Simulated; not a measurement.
## From LDA to G0W0: LaNbO4 (C2/c)

Aim: the quasiparticle gap of LaNbO4 (C2/c), starting from LDA.

Program: an electronic-structure code. Level of theory: LDA, then G0W0 on it, plane waves, PAW. Results are calculated unless marked as measured.

**What was measured.**

- Gap 4.35 eV: direct gap, Elliott-Toyozawa fit including exciton; UV-vis diffuse reflectance; powder (solid-state reaction, ground powder) (“Accurate Determination of the Bandgap Energy of the Rare-Earth Niobate Series”, 2023, pmc:9940290).

## Step 1: Set-up

It takes space group C2/c (No. 15, monoclinic). Conventional cell: a = 7.342 Å, b = 11.519 Å, c = 5.201 Å, α = 90.00°, β = 130.91°, γ = 90.00°. La has 8 O at 2.45 to 2.55 Å nearest. Nearest to Nb lie 4 O at 1.85 to 1.91 Å. O has 1 Nb at 1.85 Å and 2 La at 2.45 to 2.52 Å nearest. Nearest to O lie 2 Nb at 1.91 to 2.50 Å and 2 La at 2.49 to 2.55 Å. Farther neighbours and most contacts between anions are not listed.

As a file:

```cif
data_structure
_symmetry_space_group_name_H-M 'C2/c'
_symmetry_Int_Tables_number 15
_cell_length_a 7.3416
_cell_length_b 11.5190
_cell_length_c 5.2013
_cell_angle_alpha 90.000
_cell_angle_beta 130.906
_cell_angle_gamma 90.000
_cell_volume 332.44
loop_
_atom_site_label
_atom_site_type_symbol
_atom_site_symmetry_multiplicity
_atom_site_Wyckoff_symbol
_atom_site_fract_x
_atom_site_fract_y
_atom_site_fract_z
_atom_site_occupancy
La1 La 4 e 0.50000 0.87002 0.75000 1
Nb1 Nb 4 e 0.00000 0.89790 0.75000 1
O1 O 8 f 0.85224 0.79699 0.84152 1
O2 O 8 f 0.76348 0.96812 0.31300 1
```

Geometry: measured cell, ions relaxed with LDA. The runs that relaxed it are not among those shown. Spin-orbit coupling is left out unless a step names it. The default PAW set here is soft_2. Its files were made with PBE.

## Step 2: Bands along the symmetry lines

Levels along a band path and on the mesh show where this functional puts the band edges.

This step: DFT, LDA, plane waves, PAW.

input.yaml

```yaml
crystal:
  lattice:
    - [3.6708003299, -5.7595, 0.0]
    - [3.6708003299, 5.7595, 0.0]
    - [-3.4059400324, 0.0, 3.931042379]
  atoms:
    - { symbol: La, position: [0.6299844719, 0.3700155281, 0.25] }
    - { symbol: La, position: [0.3700155281, 0.6299844719, 0.75] }
    - { symbol: Nb, position: [0.1021045416, 0.8978954584, 0.25] }
    - { symbol: Nb, position: [0.8978954584, 0.1021045416, 0.75] }
    - { symbol: O, position: [0.0552478889, 0.6492337013, 0.3415243402] }
    - { symbol: O, position: [0.3507662987, 0.9447521111, 0.1584756598] }
    - { symbol: O, position: [0.9447521111, 0.3507662987, 0.6584756598] }
    - { symbol: O, position: [0.6492337013, 0.0552478889, 0.8415243402] }
    - { symbol: O, position: [0.7953590848, 0.7316029856, 0.8130016407] }
    - { symbol: O, position: [0.2683970144, 0.2046409152, 0.6869983593] }
    - { symbol: O, position: [0.2046409152, 0.2683970144, 0.1869983593] }
    - { symbol: O, position: [0.7316029856, 0.7953590848, 0.3130016407] }
kpoints:
  mp_grid: { grid: [6, 6, 6] }
  band_path:
    path:
      - [[0.0, 0.0, 0.0], [0.0, 0.0, 0.5], [-0.33158348, 0.33158348, 0.5]]
      - [[-0.66841652, -0.33158348, 0.5], [-0.5, -0.5, 0.5], [0.0, 0.0, 0.0], [-0.5, 0.5, 0.0]]
      - [[-0.5, 0.0, 0.5], [0.0, 0.0, 0.0], [-0.5, 0.0, 0.0]]
    npoints: 10
hamiltonian:
  xc: lda
scf:
  occupations: { method: fermi_dirac, width: 0.02 }
  n_extra_bands: 8
output:
  eigenvalues: true
```

Command:

```console
$ dft run input.yaml --threads 24 --pin off --max-ram 82944MiB --backend cuda --events-out ev --progress --plain --runs-dir out --devices 1 --max-vram 78GiB
```

Numbers of over 12 decimals in the logs are rounded to 6 here.

The program printed:

```text
scf.n_extra_bands = 8 over 48 filled bands (N_el = 96.0): the run solves 56 bands
GPUs: using 1 of 1 available (devices: 1).
Engine: dft, aarch64-unknown-linux-gnu
Pseudopotentials: kind: paw
Pseudopotential: La, paw, valence charge 11, recommended cutoff 420 eV (normal), La.paw
Pseudopotential: Nb, paw, valence charge 13, recommended cutoff 420 eV (normal), Nb.paw
Pseudopotential: O, paw, valence charge 6, recommended cutoff 420 eV (normal), O.paw
Functional definition: SPW92
  exchange = slater_x
  correlation = pw_c
device memory: the entry about to start is reckoned to put 9.0 GiB on a device that reports 172.5 GiB free (of which the cap on the GPU budget leaves the run 78.0 GiB)
GPU FFT provider: cuFFT
GPU libraries: cuBLAS 13.8.1, cuFFT 12.4.0, cuSOLVER 12.3.2
GPU matrix products: emulated (plane waves: as basis.precision tells), large ones in fixed point in workspaces of 1.00 GiB
Crystal: 12 atoms, lattice volume = 166.220 Å³
Basis set: ecut = 420 eV, 3257 PW (Γ)
Bands: 56, of which v1, the nominal top of the filled ones, is band 48 counted from 1 (47 counted from 0)
Symmetry: 4 space group operations
Space group: C2/c (ITA 15), of the structure as read, at distance tolerance 5.5e-5 Å
k-points: 68 of 216
Non-local potential: La, projectors of the file, l = 0: 3, l = 1: 2, l = 2: 2, l = 3: 3
Non-local potential: Nb, projectors of the file, l = 0: 3, l = 1: 2, l = 2: 2, l = 3: 1
Non-local potential: O, projectors of the file, l = 0: 2, l = 1: 2, l = 2: 1
PAW form: soft (Blöchl's): semilocal exchange-correlation on the pseudo side does not see the compensation charge
PAW frozen core: La, regenerated for the run's functional, and the local potential with it (the file was generated under x = pbe(κ = 0.804, μ = 0.219515), c = pbe(β = 0.066725))
PAW frozen core: Nb, regenerated for the run's functional, and the local potential with it (the file was generated under x = pbe(κ = 0.804, μ = 0.219515), c = pbe(β = 0.066725))
PAW frozen core: O, regenerated for the run's functional, and the local potential with it (the file was generated under x = pbe(κ = 0.804, μ = 0.219515), c = pbe(β = 0.066725))
PAW one-centre angular grid: La, 590 points (default); XC on 64 Gauss nodes
PAW one-centre angular grid: Nb, 590 points (default); XC on 64 Gauss nodes
PAW one-centre angular grid: O, 110 points (default); XC on 64 Gauss nodes
Initial density: superposition of atomic densities (neutral atoms: chi_scale 0, normalization atom), corrected by the library's trained network
Initial wavefunctions: pseudopotential atomic-orbital guess
GPU buffer pool allocated for 82944 grid points (all kernels)
GPU transforms: local potential and band sums: pruned to the plane-wave sphere, on 45×45×36
Functional: x = slater, c = lda
SCF iter   1: F=—  HF=-25497.947854 eV  |F-HF|=—  |Δ(HF+E_count)|=         —  Δρ=1.75e-2  dr2=4.73e-1  ethr=1.77e-3  ⟨swp⟩=7.4  Hψ=16748  notcnv=0
preconditioner: auto → Resta (q_TF=auto, 2.490 Å⁻¹)  ε∞=6.1  [insulator: Δε(μ)=3.434 eV  Ē_g=11.157 eV  σ=0.020 eV  W_gap=1.00  n_scr=36 (ndim 8)  ℏωp=25.1 eV  f_vac=0.028  D(μ)=0.00/eV (n_scr^D=0)  ε∞_Penn≈6.1]
SCF iter   2: F=—  HF=-25497.853410 eV  |F-HF|=—  |Δ(HF+E_count)|=   9.44e-2  Δρ=6.57e-3  dr2=4.95e-2  ethr=4.93e-4  ⟨swp⟩=3.2  Hψ=7479  notcnv=0  defer=272
SCF iter   3: F=—  HF=-25497.843868 eV  |F-HF|=—  |Δ(HF+E_count)|=   9.54e-3  Δρ=2.48e-3  dr2=6.41e-3  ethr=5.16e-5  ⟨swp⟩=3.1  Hψ=5663  notcnv=0  defer=272
SCF iter   4: F=—  HF=-25497.842481 eV  |F-HF|=—  |Δ(HF+E_count)|=   1.39e-3  Δρ=7.28e-4  dr2=8.80e-4  ethr=6.67e-6  ⟨swp⟩=3.1  Hψ=5523  notcnv=0  defer=272
SCF iter   5: F=—  HF=-25497.842309 eV  |F-HF|=—  |Δ(HF+E_count)|=   1.72e-4  Δρ=3.12e-4  dr2=1.62e-4  ethr=9.17e-7  ⟨swp⟩=2.0  Hψ=5685  notcnv=0  defer=272
SCF iter   6: F=—  HF=-25497.842339 eV  |F-HF|=—  |Δ(HF+E_count)|=   2.97e-5  Δρ=8.25e-5  dr2=1.34e-5  ethr=1.69e-7  ⟨swp⟩=2.0  Hψ=5012  notcnv=0  defer=272
SCF iter   7: F=—  HF=-25497.842497 eV  |F-HF|=—  |Δ(HF+E_count)|=   1.58e-4  Δρ=1.49e-5  dr2=5.20e-7  ethr=1.39e-8  ⟨swp⟩=2.9  Hψ=7328  notcnv=0  defer=272
SCF iter   8: F=-25497.842497 eV  HF=-25497.842497 eV  |F-HF|=4.81e-9  |Δ(HF+E_count)|=   1.90e-7  Δρ=2.95e-6  dr2=2.16e-8  ethr=1.04e-10  ⟨swp⟩=15.7  Hψ=14278  notcnv=0
SCF 1 converged in 8 iterations: F = -25497.842497 eV  dr2 = 2.16e-8
  greatest PAW one-centre occupation: 0.997 electrons in one spin orbital (limit 2), on the Nb atom at site 3 (counted from 0), in its partial waves of l = 0
device memory: the entry about to start is reckoned to put 8.4 GiB on a device that reports 172.5 GiB free (of which the cap on the GPU budget leaves the run 78.0 GiB)
NSCF: frozen V_eff on 73 k-points, pencils in batches of 32, up to order 248
SCF converged after 8 iterations
Free energy (F): -25497.842497 eV
Harris-Foulkes:  -25497.842497 eV  (|F-HF|=4.81e-9)
Internal energy: -25497.842497 eV  (E = F + TS)
E sigma→0 (E₀):  -25497.842497 eV
Fermi energy:    10.461892 eV
--- Per-component energies (eV) ---
  E_band       = -379.798167
  E_kinetic    = 2565.116069
  E_local      = -5495.325738  (includes V_loc(G=0)·N_el)
  E_nonlocal   = 839.092246
  E_hartree    = 1913.186949
  E_xc         = -1206.187603
  E_vxc        = -1466.591733  (∫ρ·V_xc dr)
  E_paw        = -17593.016108  (= ΣΔE_a)
  E_vpaw       = -648.485790  (= ΣTr[D̂ρ^β])
  E_aug_tail   = 0.019867  (compensation charges beyond the density's cutoff)
  E_ewald      = -6523.000373
  E_core_change = 2.272193  (= ΣΔE_core)
  E_smearing   = -0.000000  (= −TS)
  E_closure    = -0.000000  (closes the sum)
  Σ components = -25497.842497   (vs F -25497.842497, Δ=0.00e0)
--- Band table (eV; the first three rows and the last of 68) ---
  k-point 0: bands = [... 44 lower, 8.0312, 8.0916, 8.3170, 8.6252, 12.6346, 12.6821, 12.9322, 13.1954, ... 4 higher]
  k-point 1: bands = [... 44 lower, 8.0572, 8.1450, 8.3631, 8.3794, 12.5400, 12.7576, 13.0912, 13.1696, ... 4 higher]
  k-point 2: bands = [... 44 lower, 7.8914, 7.9073, 8.2274, 8.2757, 12.3645, 12.6737, 13.0550, 13.1087, ... 4 higher]
  k-point 67: bands = [... 44 lower, 8.1825, 8.1825, 8.2901, 8.2901, 12.5688, 12.5688, 13.1124, 13.1124, ... 4 higher]
```

Elapsed: 1.8 s, on 1 × NVIDIA GB200 (shared by 2 runs) with 24 threads of Arm Neoverse V2, shared host; peak memory 1 GiB; 4.7 s of CPU time.

Numbers from this step:

```
filled bands         : 48
gap                  : 3.660 eV
valence top at       : Γ
conduction bottom at : Y
least direct gap     : 3.820 eV
```

Over mesh and path the gap is 3.660 eV, from k = Γ to k = (-0.500, 0.500, 0.000). The least direct gap found is 3.820 eV, at k = (-0.500, 0.500, 0.000).

The electronic bands at the labelled points (eV, zero at the top of the highest nominally filled band):

```tsv
point	band 45	band 46	band 47	band 48	band 49	band 50	band 51	band 52
Γ	-0.59	-0.53	-0.31	0.00	4.01	4.06	4.31	4.57
halfway	-0.68	-0.53	-0.42	-0.24	3.82	4.14	4.49	4.51
A	-0.76	-0.76	-0.57	-0.57	3.78	3.78	4.40	4.40
halfway	-0.64	-0.64	-0.47	-0.47	3.82	3.82	4.43	4.43
I2	-0.50	-0.50	-0.37	-0.37	3.90	3.90	4.47	4.47
jump to I	-0.50	-0.50	-0.37	-0.37	3.90	3.90	4.47	4.47
halfway	-0.46	-0.46	-0.34	-0.34	3.93	3.93	4.48	4.48
M2	-0.44	-0.44	-0.34	-0.34	3.94	3.94	4.49	4.49
halfway	-0.74	-0.63	-0.32	-0.24	4.09	4.15	4.42	4.48
Γ	-0.59	-0.53	-0.31	0.00	4.01	4.06	4.31	4.57
halfway	-0.61	-0.48	-0.24	-0.05	3.84	4.10	4.25	4.64
Y	-0.49	-0.35	-0.26	-0.16	3.66	4.13	4.24	4.58
jump to L2	-0.70	-0.53	-0.35	-0.23	4.11	4.14	4.43	4.75
halfway	-0.56	-0.48	-0.35	-0.19	4.01	4.16	4.37	4.61
Γ	-0.59	-0.53	-0.31	0.00	4.01	4.06	4.31	4.57
halfway	-0.64	-0.46	-0.39	-0.15	4.06	4.13	4.30	4.50
V2	-0.57	-0.49	-0.31	-0.31	4.10	4.16	4.29	4.39
```

## Step 3: G0W0 on the 4×4×4 mesh

G0W0 replaces the xc potential by a self-energy built once from the orbitals of the start. Levels are corrected in the window of bands that the input names, at points of the mesh.

This step: G0W0 on LDA, plane waves, PAW.

input.yaml, the sections that differ from step 2:

```yaml
kpoints:
  mp_grid: { grid: [4, 4, 4] }
scf:
  occupations: { method: fixed }
gw:
  n_empty_bands: 763
  ecut_chi: 160.0
  qp_bands: [v4, c4]
  qp_kpoints: band_edges
  screening: { model: contour_deformation }
# crystal, hamiltonian: as in step 2
# output: removed
```

The program printed:

```text
GPUs: using 1 of 1 available (devices: 1).
[...]
Crystal: 12 atoms, lattice volume = 166.220 Å³
Basis set: ecut = 420 eV, 3257 PW (Γ)
Bands: 60, of which v1, the nominal top of the filled ones, is band 48 counted from 1 (47 counted from 0)
Symmetry: 4 space group operations
[...]
k-points: 24 of 64
[...]
SCF iter   1: F=—  HF=-25497.947280 eV  |F-HF|=—  |Δ(HF+E_count)|=         —  Δρ=1.75e-2  dr2=4.76e-1  ethr=1.77e-3  ⟨swp⟩=4.6  Hψ=4884  notcnv=0  defer=232
[...]
SCF iter   8: F=-25497.842474 eV  HF=-25497.842474 eV  |F-HF|=5.88e-9  |Δ(HF+E_count)|=   2.03e-7  Δρ=2.93e-6  dr2=2.04e-8  ethr=1.04e-10  ⟨swp⟩=14.6  Hψ=6424  notcnv=0
SCF 1 converged in 8 iterations: F = -25497.842474 eV  dr2 = 2.04e-8
[...]
NSCF: frozen V_eff on 24 k-points, pencils in batches of 32, up to order 240
[...]
SCF converged after 8 iterations
[...]
16    52     13.2061   -15.1839    -6.0320   -23.2827  0.7659    15.3456    15.2729  root
    17    45      7.9831   -25.3604     4.2995   -20.5522  0.7419     7.4706     7.4744  root
    17    46      8.2107   -25.5439     4.2474   -20.7967  0.7442     7.7074     7.7109  root
    17    47      8.2357   -25.3214     4.3460   -20.4603  0.7397     7.7167     7.7205  root
    17    48      8.3963   -25.6426     4.2242   -20.9222  0.7442     7.8968     7.9001  root
    17    49     12.5794   -13.3283    -5.1886   -19.9034  0.7793    13.9908    13.9660  root
    17    50     12.7953   -14.3667    -5.4560   -21.4741  0.7712    14.4865    14.4466  root
    17    51     12.8948   -14.5577    -5.8491   -22.3343  0.7718    14.8807    14.8223  root
    17    52     13.1393   -14.1005    -5.5290   -21.3069  0.7743    14.8575    14.8166  root
    18    45      8.0114   -25.4049     4.2290   -20.6610  0.7423     7.4927     7.4965  root
    18    46      8.1430   -25.4394     4.2955   -20.6753  0.7412     7.6713     7.6744  root
    18    47      8.3836   -25.4118     4.2611   -20.6579  0.7417     7.8875     7.8908  root
    18    48      8.5775   -25.8102     4.2868   -21.0335  0.7428     8.0844     8.0876  root
    18    49     12.4613   -12.1360    -5.2186   -18.6703  0.7907    13.7977    13.7769  root
    18    50     12.7276   -14.4592    -5.4386   -21.5324  0.7712    14.4005    14.3621  root
    18    51     12.8748   -13.5949    -5.4414   -20.5039  0.7740    14.3732    14.3424  root
    18    52     13.2614   -13.6502    -5.7086   -20.9184  0.7732    14.8580    14.8210  root
    19    45      7.9798   -25.1738     4.2814   -20.3743  0.7410     7.4578     7.4618  root
    19    46      8.1378   -25.3842     4.2529   -20.6284  0.7416     7.6313     7.6349  root
    19    47      8.2848   -25.5499     4.2779   -20.7609  0.7428     7.7701     7.7737  root
    19    48      8.4261   -25.6043     4.2672   -20.8390  0.7443     7.9246     7.9280  root
    19    49     12.5353   -13.5838    -5.2706   -20.3376  0.7785    14.0474    14.0185  root
    19    50     12.7918   -14.0572    -5.5457   -21.2745  0.7733    14.5043    14.4634  root
    19    51     12.9049   -14.0886    -5.5054   -21.2271  0.7735    14.5767    14.5380  root
    19    52     13.1663   -14.4943    -5.9347   -22.3454  0.7715    15.1418    15.0828  root
    20    45      8.0628   -25.1781     4.2983   -20.3684  0.7407     7.5476     7.5515  root
    20    46      8.0628   -25.1781     4.2983   -20.3684  0.7407     7.5476     7.5515  root
    20    47      8.2143   -25.5549     4.2418   -20.7992  0.7437     7.6967     7.7004  root
    20    48      8.2143   -25.5549     4.2418   -20.7992  0.7437     7.6967     7.7004  root
    20    49     12.4902   -13.2745    -5.2515   -19.9725  0.7806    13.9638    13.9368  root
    20    50     12.4902   -13.2745    -5.2515   -19.9725  0.7806    13.9638    13.9368  root
    20    51     13.0807   -15.3210    -6.0205   -23.4554  0.7665    15.2694    15.1946  root
    20    52     13.0807   -15.3210    -6.0205   -23.4554  0.7665    15.2694    15.1946  root
    21    45      8.1350   -25.3209     4.3123   -20.5230  0.7410     7.6461     7.6494  root
    21    46      8.2774   -25.5643     4.3666   -20.6675  0.7411     7.7432     7.7472  root
    21    47      8.3636   -25.4771     4.3381   -20.6204  0.7391     7.8411     7.8450  root
    21    48      8.4651   -25.5970     4.2184   -20.9105  0.7441     7.9941     7.9970  root
    21    49     12.2847   -11.7545    -5.1156   -18.0910  0.7952    13.5223    13.5056  root
    21    50     12.7552   -13.7872    -5.4446   -20.7239  0.7730    14.2791    14.2474  root
    21    51     12.8628   -14.3291    -5.6206   -21.5919  0.7697    14.5460    14.5050  root
    21    52     13.2007   -15.6413    -6.8850   -25.2573  0.7675    16.0822    15.9317  root ?
[...]
22    49     12.6949   -13.6235    -5.3114   -20.3663  0.7758    14.1540    14.1262  root
    22    50     12.7176   -13.7810    -5.3521   -20.7182  0.7785    14.3364    14.3027  root
    22    51     12.7799   -13.9913    -5.5252   -21.1327  0.7728    14.4344    14.3962  root
    22    52     13.1280   -13.7329    -5.5951   -20.9991  0.7775    14.8395    14.7991  root
    23    45      8.1825   -25.4169     4.3440   -20.5721  0.7397     7.6781     7.6817  root
    23    46      8.1825   -25.4169     4.3440   -20.5721  0.7397     7.6781     7.6817  root
    23    47      8.2901   -25.4997     4.1688   -20.8313  0.7446     7.7871     7.7905  root
    23    48      8.2901   -25.4997     4.1688   -20.8313  0.7446     7.7871     7.7905  root
    23    49     12.5688   -13.3739    -5.1997   -19.9654  0.7788    13.9857    13.9606  root
    23    50     12.5688   -13.3739    -5.1997   -19.9654  0.7788    13.9857    13.9606  root
    23    51     13.1124   -15.2632    -5.9612   -23.2763  0.7664    15.2340    15.1643  root
    23    52     13.1124   -15.2632    -5.9612   -23.2763  0.7664    15.2340    15.1643  root
```

It took 61 s on 1 × NVIDIA GB200 (shared by 2 runs) with 24 threads; peak memory 4.4 GiB; 3 min of CPU time.

This step gave:

```yaml
bands_summed: 811
rpa_eps_infinity_on_this_mesh_eigenvalues: 4.487, 4.595, 4.996
plane_waves_in_the_screening_matrix: 749
q_points_in_the_mesh: 64
g0w0_gap_over_the_corrected_points: 5.364 eV
k_of_the_valence_top: 0, 0, 0
k_of_the_conduction_bottom: -0.5, -0.5, 0
starting_gap_on_the_mesh: 3.660 eV
z_at_the_valence_top: 0.7430
z_at_the_conduction_bottom: 0.7952
least_direct_g0w0_gap_over_the_corrected_points: 5.509 eV
```

Over all 24 irreducible mesh points the G0W0 gap is 5.364 eV, from k = Γ to k = (-0.500, -0.500, 0.000). The LDA gap of this run on the mesh is 3.660 eV. The two states that bound the G0W0 gap lie that far apart at the start, so the correction of the gap is 5.364 − 3.660 = +1.704 eV. The start of this run differs from the step before in mesh (6×6×6 and 4×4×4). The program marks 1 of the 192 corrected levels as in doubt (energies apart), neither edge state among them.

Labels follow the order of the start: v1 is the top filled band, c1 the lowest empty one; levels that stay degenerate share a row, the window can cut a multiplet, doubted levels are not marked in this list, bands outside the window were not corrected, and the list may be a part of the corrected levels. The levels before and after the correction (eV, zero at the valence-band top of each column):

```tsv
	conduction bottom	valence top
Kohn-Sham	3.66	0.00
G0W0	5.36	0.00
```

```tsv
	level	occupation	energy (eV)
Kohn-Sham	Γ v3	2	-0.534
Kohn-Sham	Γ v2	2	-0.308
Kohn-Sham	Γ v1	2	0.000
Kohn-Sham	Γ c1	0	4.009
Kohn-Sham	Γ c2	0	4.057
Kohn-Sham	Γ c3	0	4.307
Kohn-Sham	(-0.5 -0.5 0) v3	2	-0.348
Kohn-Sham	(-0.5 -0.5 0) v2	2	-0.262
Kohn-Sham	(-0.5 -0.5 0) v1	2	-0.160
Kohn-Sham	(-0.5 -0.5 0) c1	0	3.659
Kohn-Sham	(-0.5 -0.5 0) c2	0	4.130
Kohn-Sham	(-0.5 -0.5 0) c3	0	4.238
G0W0	Γ v3	2	-0.540
G0W0	Γ v2	2	-0.323
G0W0	Γ v1	2	0.000
G0W0	Γ c1	0	6.135
G0W0	Γ c2	0	6.032
G0W0	Γ c3	0	6.341
G0W0	(-0.5 -0.5 0) v3	2	-0.394
G0W0	(-0.5 -0.5 0) v2	2	-0.297
G0W0	(-0.5 -0.5 0) v1	2	-0.145
G0W0	(-0.5 -0.5 0) c1	0	5.364
G0W0	(-0.5 -0.5 0) c2	0	6.106
G0W0	(-0.5 -0.5 0) c3	0	6.363
```

The parts of the quasiparticle energy for the two states that bound the G0W0 gap, in eV on the run's own scale (QP = start + Σx + Σc − Vxc, with Σc at the quasiparticle energy):

```tsv
edge	k	band	start	Σx	Σc	Vxc	Z	QP
valence top	Γ	48	8.625	−25.826	4.272	−21.071	0.743	8.142
conduction bottom	(-0.500, -0.500, 0.000)	49	12.285	−11.755	−5.116	−18.091	0.795	13.506
```

(Part 1 of 2 ends here.)

[Paths, hosts, dates, memory and timing lines, banners, echoed tables and standing remarks are left out of the program output.]

[Logs are printed without paths, hosts, clocks, repeated set-up lines and the standing remarks that a program may print on its own settings, such as how far it seeks lower states.]

[Runs of the session that timed out or met a known fault of the program may be left out.]

[Cells called generated may have been cut or substituted from an entry of the Crystallography Open Database or the Materials Project.]

[Hosts, paths, dates, database ids (printed as entryN), source tags and the programs' standing remarks are cut or masked in the printed files.]

[Where an RPA ε∞ is given, it is that of the G0W0 mesh and is not shown converged in it. Names of k-points follow the symmetry that the program found, which can be lower than the space group named. Band edges on a path are those of the sampled points; other points can move an edge, and change direct to indirect where valleys lie close.]

[Hybrid gaps are those of their k-mesh and are not shown converged in it.]
